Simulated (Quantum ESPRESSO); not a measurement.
# Angle-resolved view of monolayer SnO, part 3 of 6

How far below the vacuum do the levels of monolayer SnO lie, and where along the normal do they sit?

Quantum ESPRESSO 7.5; DFT, PBEsol, plane waves, ultrasoft GBRV pseudopotentials, scalar-relativistic (the session's first sound run).

So far: Set-up; Relaxation; Self-consistent run; Planar potential and vacuum level.

## Step 5: Projected DOS and spectra

projwfc.x splits the states by atom and shell, which the spectra need, since each shell has its own cross section.

Contents of projwfc.in:

```
&projwfc
  prefix = 'pes'
  outdir = './tmp'
  filpdos = 'pes'
  ngauss = 0
  degauss = 0.00882
  DeltaE = 0.05
  Emin = -30.39
  Emax = 11.61
/
```

Command:

```sh
$ OMP_NUM_THREADS=1 mpirun -n 4 projwfc.x -in projwfc.in > projwfc.out
```

The log of the run:

```text
[banner, memory and clock lines left out]
Program PROJWFC v.7.5 starts

          URL

     ./tmp/pes.save/

     IMPORTANT: XC functional enforced from input :
     Exchange-correlation= PBESOL
                           (   1   4  10   8   0   0   0)
     Any further DFT definition will be discarded
     Please, verify this is what you really want

     negative rho (up, down):  2.253E-04 0.000E+00

     Gaussian broadening (read from input): ngauss,degauss=   0    0.008820

     Calling projwave ....
     one sub-group per band group will be used

     linear algebra parallelized on   4 procs

  Problem Sizes
  natomwfc =           26
  nx       =           13
  nbnd     =           28
  nkstot   =           34
  npwx     =         1867
  nkb      =           62

     Atomic states used for projection
     (read from pseudopotential files):

     state #   1: atom   1 (Sn ), wfc  1 (l=2 m= 1)
     state #   2: atom   1 (Sn ), wfc  1 (l=2 m= 2)
     state #   3: atom   1 (Sn ), wfc  1 (l=2 m= 3)
     state #   4: atom   1 (Sn ), wfc  1 (l=2 m= 4)
     state #   5: atom   1 (Sn ), wfc  1 (l=2 m= 5)
     state #   6: atom   1 (Sn ), wfc  2 (l=0 m= 1)
     state #   7: atom   1 (Sn ), wfc  3 (l=1 m= 1)
     state #   8: atom   1 (Sn ), wfc  3 (l=1 m= 2)
     state #   9: atom   1 (Sn ), wfc  3 (l=1 m= 3)
     state #  10: atom   2 (O  ), wfc  1 (l=0 m= 1)
     state #  11: atom   2 (O  ), wfc  2 (l=1 m= 1)
     state #  12: atom   2 (O  ), wfc  2 (l=1 m= 2)
     state #  13: atom   2 (O  ), wfc  2 (l=1 m= 3)
     state #  14: atom   3 (O  ), wfc  1 (l=0 m= 1)
     state #  15: atom   3 (O  ), wfc  2 (l=1 m= 1)
     state #  16: atom   3 (O  ), wfc  2 (l=1 m= 2)
     state #  17: atom   3 (O  ), wfc  2 (l=1 m= 3)
     state #  18: atom   4 (Sn ), wfc  1 (l=2 m= 1)
     state #  19: atom   4 (Sn ), wfc  1 (l=2 m= 2)
     state #  20: atom   4 (Sn ), wfc  1 (l=2 m= 3)
     state #  21: atom   4 (Sn ), wfc  1 (l=2 m= 4)
     state #  22: atom   4 (Sn ), wfc  1 (l=2 m= 5)
     state #  23: atom   4 (Sn ), wfc  2 (l=0 m= 1)
     state #  24: atom   4 (Sn ), wfc  3 (l=1 m= 1)
     state #  25: atom   4 (Sn ), wfc  3 (l=1 m= 2)
     state #  26: atom   4 (Sn ), wfc  3 (l=1 m= 3)

 k =   0.0000000000  0.0000000000  0.0000000000
==== e(   1) =   -22.10689 eV ====
     psi = 0.446*[#   4]+0.435*[#  21]+0.051*[#  10]+0.051*[#  14]+0.008*[#   5]
          +0.008*[#  22]
    |psi|^2 = 1.000
==== e(   2) =   -21.73991 eV ====
     psi = 0.293*[#   3]+0.268*[#  20]+0.224*[#   2]+0.205*[#  19]+0.002*[#  12]
          +0.003*[#  16]+0.002*[#  13]+0.002*[#  17]
    |psi|^2 = 1.000
==== e(   3) =   -21.72711 eV ====
     psi = 0.493*[#  21]+0.481*[#   4]+0.009*[#  22]+0.009*[#   5]+0.004*[#  11]
          +0.004*[#  15]
    |psi|^2 = 1.000
==== e(   4) =   -21.68220 eV ====
     psi = 0.600*[#   5]+0.360*[#  22]+0.011*[#   4]+0.010*[#  18]+0.007*[#  21]
          +0.004*[#  10]+0.004*[#  14]+0.001*[#   1]
    |psi|^2 = 1.000
==== e(   5) =   -21.66908 eV ====
     psi = 0.338*[#   1]+0.286*[#  22]+0.260*[#  18]+0.105*[#   5]+0.005*[#  21]
          +0.002*[#   4]
    |psi|^2 = 1.000
==== e(   6) =   -21.65380 eV ====
     psi = 0.315*[#   2]+0.247*[#  19]+0.241*[#   3]+0.188*[#  20]+0.003*[#  13]
          +0.002*[#  17]+0.002*[#  16]+0.002*[#  12]
    |psi|^2 = 1.000
==== e(   7) =   -21.61336 eV ====
     psi = 0.650*[#   1]+0.143*[#  18]+0.128*[#  22]+0.064*[#   5]+0.004*[#  10]
          +0.004*[#  14]+0.002*[#  21]+0.001*[#   4]+0.001*[#   6]
    |psi|^2 = 1.000
==== e(   8) =   -21.60966 eV ====
     psi = 0.576*[#  18]+0.208*[#   5]+0.203*[#  22]+0.004*[#   4]+0.004*[#  21]
          +0.002*[#  10]+0.002*[#  14]
    |psi|^2 = 1.000
==== e(   9) =   -21.60395 eV ====
     psi = 0.316*[#  19]+0.248*[#   2]+0.242*[#  20]+0.190*[#   3]+0.001*[#  12]
          +0.001*[#  16]+0.001*[#  17]
    |psi|^2 = 1.000
==== e(  10) =   -21.60248 eV ====
     psi = 0.295*[#  20]+0.270*[#   3]+0.226*[#  19]+0.207*[#   2]
    |psi|^2 = 1.000
==== e(  11) =   -20.32397 eV ====
     psi = 0.350*[#  10]+0.350*[#  14]+0.080*[#  23]+0.079*[#   6]+0.057*[#   7]
          +0.057*[#  24]+0.008*[#  18]+0.008*[#   1]+0.004*[#   5]+0.005*[#  22]

    |psi|^2 = 0.998
==== e(  12) =   -17.52489 eV ====
     psi = 0.447*[#  10]+0.447*[#  14]+0.051*[#  21]+0.050*[#   4]
    |psi|^2 = 0.997
==== e(  13) =    -8.63134 eV ====
     psi = 0.266*[#   6]+0.264*[#  23]+0.214*[#  11]+0.214*[#  15]+0.018*[#   7]
          +0.018*[#  24]+0.001*[#   1]+0.001*[#  18]
    |psi|^2 = 0.997
==== e(  14) =    -6.51666 eV ====
     psi = 0.230*[#  17]+0.229*[#  13]+0.175*[#  12]+0.175*[#  16]+0.051*[#  25]
          +0.051*[#   8]+0.039*[#  26]+0.039*[#   9]+0.002*[#   2]+0.002*[#  19]
          +0.002*[#   3]+0.002*[#  20]
    |psi|^2 = 0.996
==== e(  15) =    -6.23168 eV ====
     psi = 0.214*[#  12]+0.214*[#  16]+0.164*[#  17]+0.164*[#  13]+0.065*[#  26]
          +0.065*[#   9]+0.050*[#  25]+0.050*[#   8]+0.002*[#   3]+0.002*[#  20]
          +0.002*[#   2]+0.002*[#  19]
    |psi|^2 = 0.994
==== e(  16) =    -5.33218 eV ====
     psi = 0.406*[#  23]+0.406*[#   6]+0.048*[#  10]+0.048*[#  14]+0.041*[#   7]
          +0.041*[#  24]
    |psi|^2 = 0.991
[...]
psi = 0.258*[#  16]+0.257*[#  12]+0.197*[#  13]+0.196*[#  17]+0.023*[#   8]
          +0.023*[#  25]+0.017*[#   9]+0.017*[#  26]+0.001*[#   2]+0.001*[#  19]

[...]
psi = 0.489*[#  11]+0.489*[#  15]+0.004*[#   4]+0.004*[#  21]
[...]
psi = 0.270*[#  13]+0.269*[#  17]+0.206*[#  16]+0.206*[#  12]+0.012*[#   9]
          +0.012*[#  26]+0.009*[#   8]+0.009*[#  25]
[...]
+0.103*[#   6]
[...]
+0.010*[#  23]
[...]
+0.043*[#  15]
[...]
psi = 0.014*[#   7]+0.014*[#  24]+0.003*[#  10]+0.003*[#  14]
[...]
+0.010*[#  17]+0.008*[#  16]+0.008*[#  12]
[...]
psi = 0.008*[#  24]+0.008*[#   7]+0.001*[#  11]+0.001*[#  15]
[...]
+0.018*[#  12]+0.014*[#  13]+0.014*[#  17]
[...]
psi = 0.016*[#   7]+0.016*[#  24]+0.003*[#  10]+0.003*[#  14]
[...]
psi = 0.004*[#  11]+0.004*[#  15]+0.002*[#   6]+0.002*[#  23]
[...]
k =   0.0000000000  0.1261329257  0.0000000000
[...]
+0.024*[#  20]+0.007*[#   5]+0.007*[#  22]
[...]
+0.008*[#   5]+0.003*[#  22]+0.003*[#  12]+0.002*[#  16]+0.002*[#   1]
          +0.002*[#  13]+0.002*[#  21]+0.001*[#  17]
[...]
+0.008*[#  18]+0.008*[#   1]+0.007*[#  22]+0.006*[#  10]+0.005*[#  14]
[...]
+0.064*[#   9]+0.025*[#  25]+0.025*[#   8]+0.013*[#  11]+0.013*[#  15]
[...]
+0.002*[#  20]+0.001*[#   2]+0.001*[#  19]
[...]
+0.001*[#  20]
[...]
+0.003*[#  11]+0.003*[#  15]+0.003*[#   8]+0.003*[#  25]
[...]
+0.003*[#  14]
[...]
+0.001*[#  24]
[...]
+0.001*[#  14]
[...]
+0.108*[#   6]+0.002*[#  17]+0.002*[#  13]
[...]
+0.027*[#  17]+0.014*[#   6]+0.013*[#  23]
[...]
+0.001*[#  12]+0.001*[#  16]
[...]
+0.001*[#  16]
[...]
+0.002*[#  14]+0.002*[#  23]
[...]
psi = 0.012*[#  24]+0.012*[#   7]
[...]
+0.001*[#   6]+0.001*[#  10]+0.001*[#  23]+0.001*[#  14]
[...]
+0.009*[#  16]+0.009*[#  25]+0.004*[#  14]+0.004*[#  10]
[...]
+0.003*[#  13]+0.003*[#  10]+0.002*[#  14]
[...]
k =   0.0000000000  0.2522658514  0.0000000000
[...]
+0.002*[#  12]+0.002*[#   1]+0.001*[#  13]+0.001*[#  17]
[...]
+0.003*[#  15]+0.002*[#  10]+0.002*[#  11]+0.001*[#  18]
[...]
+0.046*[#   4]+0.039*[#  20]+0.034*[#   1]+0.031*[#   2]
[...]
+0.001*[#  17]
[...]
+0.002*[#  13]+0.002*[#  17]
[...]
+0.002*[#  12]+0.002*[#  16]+0.002*[#   9]+0.002*[#  26]
[...]
+0.001*[#  20]+0.001*[#  24]
[...]
+0.001*[#  16]+0.001*[#  20]
[...]
+0.003*[#   4]+0.003*[#  21]+0.001*[#   8]+0.001*[#  25]
[...]
+0.006*[#   8]+0.006*[#  25]
[...]
+0.014*[#   8]+0.013*[#  25]
[...]
+0.005*[#  12]+0.004*[#  16]+0.004*[#  11]+0.003*[#  15]
[...]
+0.003*[#  11]+0.003*[#  15]
[...]
+0.005*[#  13]+0.005*[#  17]
[...]
+0.001*[#  24]+0.001*[#   7]
[...]
k =   0.0000000000  0.3783987771  0.0000000000
[...]
+0.002*[#  18]+0.001*[#   1]
[...]
+0.002*[#  13]+0.001*[#  21]
[...]
+0.024*[#   5]+0.019*[#  21]+0.007*[#   4]+0.001*[#   3]
[...]
+0.012*[#  21]+0.012*[#   4]+0.005*[#  13]+0.005*[#  17]
[...]
+0.005*[#   7]+0.005*[#  24]+0.004*[#  13]+0.004*[#  17]
[...]
k =   0.0000000000 -0.5045317028  0.0000000000
[...]
psi = 0.721*[#   8]+0.104*[#  16]
[...]
psi = 0.720*[#  25]+0.104*[#  12]
[...]
k =   0.1250000000 -0.0168671254  0.0000000000
[...]
psi = 0.012*[#  24]+0.012*[#   7]
[...]
k =   0.1250000000  0.1092658003  0.0000000000
[...]
psi = 0.294*[#  20]+0.271*[#   3]+0.225*[#  19]+0.207*[#   2]
[...]
psi = 0.016*[#  24]+0.016*[#   7]
[...]
k =   0.1250000000  0.2353987260  0.0000000000
[...]
k =   0.1250000000  0.3615316517  0.0000000000
[...]
k =   0.1250000000 -0.5213988283  0.0000000000
[...]
k =   0.1250000000 -0.3952659026  0.0000000000
[...]
k =   0.1250000000 -0.2691329769  0.0000000000
[...]
k =   0.1250000000 -0.1430000512  0.0000000000
[...]
k =   0.2500000000 -0.0337342509  0.0000000000
[...]
+0.003*[#   5]+0.003*[#  18]+0.003*[#  22]
[...]
[... cut ...]
*[#  12]+0.003*[#  16]+0.003*[#  22]+0.002*[#   1]+0.002*[#  18]
[...]
+0.001*[#   3]+0.001*[#  10]+0.001*[#  20]
[...]
k =   0.3750000000 -0.0506013763  0.0000000000
[...]
+0.002*[#  18]+0.001*[#   1]
[...]
+0.002*[#   6]+0.001*[#   4]+0.001*[#  21]
[...]
+0.003*[#  23]+0.002*[#   4]+0.002*[#  21]
[...]
+0.002*[#  24]+0.002*[#   3]+0.002*[#  20]
[...]
+0.018*[#  13]+0.018*[#  17]+0.001*[#   9]+0.001*[#  26]
[...]
+0.007*[#  24]+0.006*[#   7]+0.002*[#  12]
[...]
+0.008*[#   7]+0.008*[#  24]+0.004*[#  23]+0.003*[#   6]
[...]
+0.001*[#   9]
[...]
+0.003*[#   6]+0.003*[#  23]+0.002*[#  11]+0.002*[#  15]
[...]
+0.001*[#  10]+0.001*[#  14]
[...]
k =   0.3750000000  0.0755315494  0.0000000000
[...]
+0.003*[#   8]+0.003*[#  25]+0.001*[#   9]+0.001*[#  26]
[...]
+0.001*[#  17]
[...]
+0.001*[#  13]
[...]
+0.001*[#  17]
[...]
+0.035*[#   4]+0.011*[#  21]+0.004*[#   3]+0.001*[#   2]
[...]
+0.002*[#   8]+0.002*[#  25]
[...]
+0.005*[#   7]+0.005*[#  24]+0.005*[#   9]+0.005*[#  26]
[...]
+0.005*[#   6]
[...]
+0.002*[#  20]
[...]
+0.001*[#  10]+0.001*[#  14]+0.002*[#  21]
[...]
+0.011*[#  16]
[...]
+0.007*[#  11]+0.006*[#  15]
[...]
psi = 0.159*[#  23]+0.156*[#   6]+0.150*[#  24]+0.147*[#   7]+0.144*[#  15]
[...]
+0.002*[#  13]+0.002*[#  17]
    |psi|^2 = 0.987
==== e(  21) =     1.94744 eV ====
     psi = 0.331*[#   8]+0.288*[#  25]+0.080*[#  15]+0.072*[#  11]+0.026*[#   6]
          +0.025*[#  23]+0.024*[#  14]+0.021*[#  10]+0.006*[#  24]+0.005*[#   7]
          +0.002*[#  17]+0.002*[#  13]
    |psi|^2 = 0.885
==== e(  22) =     2.09951 eV ====
     psi = 0.290*[#  25]+0.248*[#   8]+0.066*[#  16]+0.066*[#  12]+0.031*[#  11]
          +0.025*[#  10]+0.024*[#  15]+0.022*[#  14]+0.021*[#   9]+0.021*[#  26]
          +0.010*[#   7]+0.009*[#  24]+0.005*[#  23]+0.004*[#   6]
    |psi|^2 = 0.843
==== e(  23) =     3.83298 eV ====
     psi = 0.230*[#   7]+0.211*[#  24]+0.086*[#  16]+0.082*[#  12]+0.037*[#   6]
          +0.033*[#  23]+0.023*[#  14]+0.023*[#  10]+0.011*[#  13]+0.010*[#  17]
          +0.004*[#   9]+0.003*[#  26]
    |psi|^2 = 0.753
==== e(  24) =     3.99502 eV ====
     psi = 0.218*[#  24]+0.198*[#   7]+0.066*[#  23]+0.061*[#   6]+0.037*[#   9]
          +0.037*[#  26]+0.029*[#  12]+0.025*[#  16]+0.022*[#  25]+0.022*[#   8]
          +0.020*[#  15]+0.020*[#  17]+0.020*[#  11]+0.019*[#  13]
    |psi|^2 = 0.796
==== e(  25) =     4.84578 eV ====
     psi = 0.404*[#   9]+0.389*[#  26]+0.037*[#  13]+0.035*[#  17]+0.010*[#  11]
          +0.009*[#  15]+0.006*[#  10]+0.006*[#  14]+0.004*[#   7]+0.003*[#  24]
          +0.003*[#  23]+0.002*[#   6]
    |psi|^2 = 0.909
==== e(  26) =     5.17038 eV ====
     psi = 0.187*[#  26]+0.186*[#   9]+0.074*[#   7]+0.063*[#  24]+0.020*[#  16]
          +0.019*[#  17]+0.018*[#  13]+0.016*[#  12]+0.016*[#  25]+0.015*[#   8]
          +0.014*[#  11]+0.014*[#  15]+0.006*[#   6]+0.005*[#  23]+0.003*[#  10]
          +0.002*[#  14]
    |psi|^2 = 0.659
==== e(  27) =     5.18818 eV ====
     psi = 0.040*[#  24]+0.029*[#   7]+0.016*[#  26]+0.012*[#  12]+0.009*[#  16]
          +0.005*[#   9]+0.004*[#  23]+0.004*[#  14]+0.003*[#   6]+0.003*[#  10]
          +0.003*[#  15]+0.002*[#   8]+0.001*[#  11]
    |psi|^2 = 0.133
==== e(  28) =     5.65933 eV ====
     psi = 0.123*[#  26]+0.
```

Elapsed: 1.1 s, on 4 MPI ranks of Arm Neoverse V2, shared host; 4.4 s of CPU time.

This step gave:

```yaml
zero_of_energy: valence-band maximum
gap_from_the_dos_mesh: 2.576 eV
share_of_occupied_states_in_no_projected_shell: 0.0033 of the occupied states in the window
```

The DOS has structure finer than the step of the table below, so its rows give means over 1 eV, whole bins alone (the curve runs from -21.0 to 6.19 eV). Peaks (eV: height): total -20.2: 63.0; O 2p -7.1: 2.14, -4.8: 2.37, -4.0: 2.32, -2.4: 2.56; Sn 5s -7.1: 2.12, -6.3: 0.811, -0.5: 0.908, -0.2: 1.12; Sn 5p 3.1: 2.33, 4.1: 1.53, 5.4: 2.92, 5.8: 2.27; O 2s -20.6: 1.34, -17.3: 1.87, -16.8: 1.85, -16.4: 1.39.

DOS against E, zero at the valence-band maximum; means over each step; values in states/eV/cell:

```tsv
E (eV)	total	O 2p	Sn 5s	Sn 5p	O 2s	Sn 4d
-20	17.2	0.0486	0.00895	0.0190	0.110	17.0
-19	0.283	9.0e-4	0.0383	0.0339	0.190	0.0188
-18	1.13	0.00897	0.0843	0.147	0.750	0.135
-17	2.02	0.0109	0.0358	0.217	1.50	0.249
-16	0.574	0.00126	0.00113	0.0206	0.488	0.0622
-15	0	0	0	0	0	0
-14	0	0	0	0	0	0
-13	0	0	0	0	0	0
-12	0	0	0	0	0	0
-11	0	0	0	0	0	0
-10	0	0	0	0	0	0
-9	5.3e-4	2.8e-4	2.2e-4	3.6e-5	0	0
-8	0.509	0.262	0.213	0.0253	0.00528	0.00138
-7	1.97	0.972	0.919	0.0345	0.0309	0.00450
-6	0.812	0.382	0.361	0.0108	0.0532	0.00147
-5	2.29	1.47	0.272	0.461	0.0562	0.0113
-4	2.34	1.63	0.184	0.460	0.0437	0.00930
-3	1.97	1.63	0.0366	0.258	0.0246	0.00972
-2	1.84	1.39	0.158	0.237	0.0231	0.00719
-1	2.64	1.35	0.619	0.626	0.0124	0.00276
0	1.64	0.665	0.456	0.490	5.2e-4	0.00100
1	0	0	0	0	0	0
2	0.0418	0.00107	0.00132	0.0320	0.00365	0
3	2.42	0.253	0.0926	1.63	0.177	0.00157
4	1.90	0.270	0.130	1.11	0.0887	0.00133
5	3.10	0.418	0.115	1.71	0.0488	0.00166
```

Sums over each group's atoms; a table of it gives point samples, which can step over narrow peaks. Table of DOS of the group by E, zero at the valence-band maximum; 7 of 8 lines; values in states/eV:

```tsv
E (eV)	layer 2: O 2p	layer 1: Sn 5s	layer 3: Sn 5s	layer 1: Sn 5p	layer 3: Sn 5p	layer 2: O 2s	layer 3: Sn 4d
-20	0.0342	9.5e-4	9.3e-4	0.00194	0.00190	0.0111	7.61
-18	0.00969	0.0411	0.0413	0.0717	0.0718	0.736	0.0682
-16	2.8e-4	5.4e-5	5.4e-5	0.00228	0.00228	0.266	0.0160
-14	0	0	0	0	0	0	0
-12	0	0	0	0	0	0	0
-10	0	0	0	0	0	0	0
-8	0.245	0.0963	0.0970	0.0140	0.0140	0.00251	6.0e-4
-6	0.255	0.106	0.106	0.00292	0.00295	0.0317	4.8e-4
-4	2.02	0.149	0.149	0.280	0.280	0.0676	0.00597
-2	1.15	0.0672	0.0667	0.0959	0.0954	0.0241	0.00288
0	0.671	0.234	0.237	0.271	0.273	2.9e-4	4.6e-4
2	0	0	0	0	0	0	0
4	0.323	0.103	0.103	0.649	0.642	0.0762	7.2e-4
6	0.245	0.0262	0.0275	0.688	0.686	0.0152	3.9e-4
```

Simulated valence spectra by photon energy, shown to 13 eV, since a deeper line would dwarf them at some energies; the 100 % can be that line's tail at the edge; this run's widths, added to any smearing of the DOS itself: Gaussian 0.15 eV, Lorentzian 0.1 eV plus 0.05 an eV of depth. Intensity against binding energy, zero at the valence-band maximum; values in % of the maximum within 13 eV:

```tsv
binding energy (eV)	21.2 eV	40.8 eV	60 eV	1486.7 eV	5950 eV
-1.0	1.83	1.99	3.23	4.29	2.10
-0.5	3.61	3.63	4.88	6.33	4.04
0.0	46.1	41.1	41.2	59.8	58.6
0.5	78.3	72.6	71.9	84.0	82.8
1.0	68.4	64.4	64.1	65.3	62.0
1.5	56.5	53.9	54.1	46.5	40.1
2.0	64.9	64.4	64.9	32.4	22.2
2.5	94.4	94.1	94.2	36.3	21.1
3.0	78.6	78.1	78.5	28.8	13.9
3.5	83.4	81.7	82.1	34.6	18.8
4.0	90.2	88.1	88.9	54.0	38.1
4.5	87.2	84.7	85.8	54.5	38.3
5.0	77.5	75.4	77.1	52.1	37.0
5.5	34.0	35.0	37.9	40.5	33.8
6.0	22.4	24.1	27.2	34.6	30.2
6.5	29.1	31.3	34.7	46.4	44.1
7.0	48.1	51.2	54.9	73.9	76.6
7.5	29.2	31.2	34.9	45.8	44.3
8.0	14.9	16.2	20.1	26.8	22.2
8.5	5.88	6.94	11.2	16.2	9.83
9.0	2.58	3.63	8.25	13.1	5.56
9.5	1.61	2.73	7.78	12.9	4.50
10.0	1.14	2.36	7.93	13.5	4.18
10.5	0.871	2.22	8.39	14.5	4.17
11.0	0.693	2.20	9.07	15.9	4.35
11.5	-	2.26	9.97	17.7	4.67
12.0	-	2.40	11.1	19.9	5.14
12.5	-	2.62	12.5	22.7	5.77
```

Maxima picked by a test of local sharpness, so broad peaks and shoulders can be missing; peaks within 0.45 eV of a curve's cut are left out. Valence peaks, by row, the first 40 of 43 rows:

```tsv
photon energy (eV)	binding energy (eV)	height (% of the maximum within 13 eV)	main shell	its share (%)
21.2	7.083	49.38	O 2p	98.48
21.2	4.733	89.8	O 2p	91.7
21.2	4.033	91.22	O 2p	92.44
21.2	3.483	83.78	O 2p	93.92
21.2	2.383	100	O 2p	96.34
21.2	1.333	66	O 2p	87
21.2	0.6833	89.63	O 2p	89.37
21.2	0.1833	77.74	O 2p	81.82
40.8	20.23	323.1	Sn 4d	98.5
40.8	7.083	52.48	O 2p	94.21
40.8	4.733	87.46	O 2p	95.72
40.8	4.033	89.05	O 2p	96.26
40.8	3.483	82.14	O 2p	97.39
40.8	2.383	100	O 2p	97.95
40.8	1.333	61.63	O 2p	94.73
40.8	0.6833	84.88	O 2p	95.94
40.8	0.1833	69.17	O 2p	93.48
60	20.23	1977	Sn 4d	99.64
60	7.083	56.21	O 2p	84.6
60	4.733	88.99	O 2p	90.48
60	4.033	89.9	O 2p	91.71
60	3.483	82.5	O 2p	93.27
60	2.383	100	O 2p	94.2
60	1.333	61.63	O 2p	91.1
60	0.6833	83.9	O 2p	93.35
60	0.1833	68.35	O 2p	90.99
1487	20.23	3436	Sn 4d	99.3
1487	7.083	75.56	Sn 5s	76.05
1487	4.733	62.26	Sn 5s	32.65
1487	4.133	57.54	Sn 5s	32.11
1487	2.433	37.35	Sn 5p	24.86
1487	1.233	71.05	Sn 5s	52.54
1487	0.5333	84.96	Sn 5s	55.63
1487	0.1833	100	Sn 5s	54.93
5950	20.23	774	Sn 4d	98.75
5950	7.083	78.56	Sn 5s	93.97
5950	5.533	34.03	Sn 5s	79.77
5950	4.733	45.83	Sn 5s	57
5950	4.133	42.03	Sn 5s	56.49
5950	2.433	21.67	Sn 5s	49.66
```

The intensity has structure finer than the step of the table below, so its rows give means over 1 eV, whole bins alone (the curve runs from -21.0 to 1.39 eV). Peaks (eV: height): O K -7.0: 48.9, -2.5: 99.9, -0.7: 80.7; O K, E along x -7.0: 49.0, -4.8: 82.6, -2.4: 113; O K, E along y -7.0: 49.5, -4.8: 82.4, -2.4: 102, -0.8: 110; O K, E along z -7.0: 48.1, -4.0: 135, -0.2: 109.

Shapes are the site's partial DOS without matrix elements, which overweights lines from ligand s bands. Table of intensity by emission energy less the core level's binding energy, zero at the valence-band maximum; means over each step; values in % of the unpolarised maximum:

```tsv
emission energy less the core level's binding energy (eV)	O K	O K, E along x	O K, E along y	O K, E along z
-20	1.31	1.41	1.39	1.13
-19	0.619	0.705	0.711	0.443
-18	0.632	0.798	0.836	0.264
-17	0.636	0.799	0.862	0.246
-16	0.417	0.487	0.510	0.256
-15	0.347	0.376	0.376	0.289
-14	0.389	0.413	0.406	0.348
-13	0.481	0.510	0.497	0.437
-12	0.638	0.682	0.658	0.575
-11	0.921	1.000	0.955	0.808
-10	1.54	1.73	1.62	1.26
-9	3.96	4.99	4.40	2.48
-8	18.7	24.0	21.0	11.1
-7	43.4	45.1	45.0	40.0
-6	31.8	35.8	36.1	23.5
-5	73.1	70.7	71.3	77.5
-4	90.1	69.9	68.4	132
-3	91.6	86.5	80.7	108
-2	78.0	96.1	90.8	47.3
-1	71.9	83.1	99.4	33.1
0	41.4	25.2	29.0	70.0
```

(Continued in part 4 of 6.)

[Logs are printed without paths, hosts, clocks, repeated set-up lines and the standing remarks that a program may print on its own settings, such as how far it seeks lower states.]

[Hosts, paths, dates, database ids (printed as entryN), source tags and the programs' standing remarks are cut or masked in the printed files.]

[Maps of the electrostatic potential energy from the unnamed code leave out the sawtooth potential of an applied field or a dipole correction, so their vacuum need not be flat; work functions include it.]
